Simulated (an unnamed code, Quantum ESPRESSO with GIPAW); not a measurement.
# 19F assignment in LaF3 (Fluocerite-(La))

The values are calculated: DFT, PBEsol, plane-wave PAW (pslibrary 1.0.0 recipes), scalar-relativistic, GIPAW shieldings (Quantum ESPRESSO with GIPAW, a patched development version). Shieldings are without the macroscopic shape term, which is common to all sites.

```cif
data_structure
_symmetry_space_group_name_H-M 'P 1'
_symmetry_Int_Tables_number 1
_cell_length_a 7.1900
_cell_length_b 7.1900
_cell_length_c 7.3670
_cell_angle_alpha 90.000
_cell_angle_beta 90.000
_cell_angle_gamma 120.000
_cell_volume 329.82
loop_
_atom_site_label
_atom_site_type_symbol
_atom_site_fract_x
_atom_site_fract_y
_atom_site_fract_z
_atom_site_occupancy
La1 La 0.65691 0.65691 0.75000 1
La2 La 0.00000 0.34309 0.75000 1
La3 La 0.34309 0.00000 0.75000 1
La4 La 0.34309 0.34309 0.25000 1
La5 La 0.00000 0.65691 0.25000 1
La6 La 0.65691 0.00000 0.25000 1
F7 F 0.00000 0.00000 0.75000 1
F8 F 0.00000 0.00000 0.25000 1
F9 F 0.33333 0.66667 0.68534 1
F10 F 0.66667 0.33333 0.81466 1
F11 F 0.66667 0.33333 0.31466 1
F12 F 0.33333 0.66667 0.18534 1
F13 F 0.37073 0.31054 0.58034 1
F14 F 0.68946 0.06019 0.58034 1
F15 F 0.93981 0.62927 0.58034 1
F16 F 0.31054 0.37073 0.91966 1
F17 F 0.06019 0.68946 0.91966 1
F18 F 0.62927 0.93981 0.91966 1
F19 F 0.62927 0.68946 0.41966 1
F20 F 0.31054 0.93981 0.41966 1
F21 F 0.06019 0.37073 0.41966 1
F22 F 0.68946 0.62927 0.08034 1
F23 F 0.93981 0.31054 0.08034 1
F24 F 0.37073 0.06019 0.08034 1
```

The cell is an entry of the Crystallography Open Database. The coordinates shown are those after relaxation (atoms relaxed).

The F sites:

| site | atom no. | atoms in cell | site symmetry | surroundings | bonds (Å) |
| --- | --- | --- | --- | --- | --- |
| F(1) | 7 | 2 | 32 | bound to La3 | 2.467 |
| F(2) | 9 | 4 | 3 | bound to La3 | 2.410 |
| F(3) | 13 | 12 | 1 | bound to La4 | 2.46 to 3.06 |

The lines to be assigned:

| line | σ_iso (ppm) | relative area | span (ppm) | skew |
| --- | --- | --- | --- | --- |
| A | 71.1 | 6 | 197.5 | 0.16 |
| B | 29.0 | 1 | 136.4 | -1.00 |
| C | 10.3 | 2 | 157.1 | -1.00 |

Simulated spectrum: 19F MAS at 25 kHz, 18.8 T (753.5 MHz), lines broadened by 2 ppm; the axis counts ppm from the isotropic position of the most shielded site, as −Δσ; rigid lattice, with dipolar and J couplings left out. Its lines over 1.5 % of the strongest:

| offset (ppm) | area |
| --- | --- |
| 160.3 | 0.04 |
| 132.7 | 0.02 |
| 127.1 | 0.17 |
| 108.4 | 0.07 |
| 99.5 | 0.12 |
| 93.9 | 0.14 |
| 75.2 | 0.08 |
| 66.4 | 0.38 |
| 60.8 | 0.31 |
| 42.0 | 0.21 |
| 33.2 | 1.00 |
| 27.6 | 0.44 |
| 8.9 | 0.20 |
| 0.0 | 0.80 |
| -5.6 | 0.09 |
| -24.3 | 0.03 |
| -33.2 | 0.74 |
| -66.4 | 0.42 |
| -99.5 | 0.16 |
| -132.7 | 0.04 |

**Question.** Which site gives which line?

A: A is F(3) (bound to La4); B is F(1) (bound to La3); C is F(2) (bound to La3). The areas settle A, B and C, whose multiplicities are unique. F(1) and F(2) lie on an axis of order three or more, which demands an axial or isotropic tensor.

Wall times in the study that this comes from, which may hold more runs than are used here (PBEsol, LaF3, 24 atoms, k-mesh 3×3×2, cutoff 85 Ry), all on 8 MPI ranks of Arm Neoverse V2, shared host:

| program | run | wall time |
| --- | --- | --- |
| Quantum ESPRESSO's pw.x | SCF | 3.4 min |
| Quantum ESPRESSO's gipaw.x | NMR shieldings | 34 min |

Each time is that of one step. Some steps read the files of earlier runs, which need not all be listed here.

[Banner, clock, file and message-heading lines were taken out of the pw.x and gipaw.x logs.]

[Logs are printed without paths, hosts, clocks, repeated set-up lines and the standing remarks that a program may print on its own settings, such as how far it seeks lower states.]

[Hosts, paths, dates, database ids (printed as entryN), source tags and the programs' standing remarks are cut or masked in the printed files.]

[This study's Quantum ESPRESSO runs used a patched development version (8.0dev).]
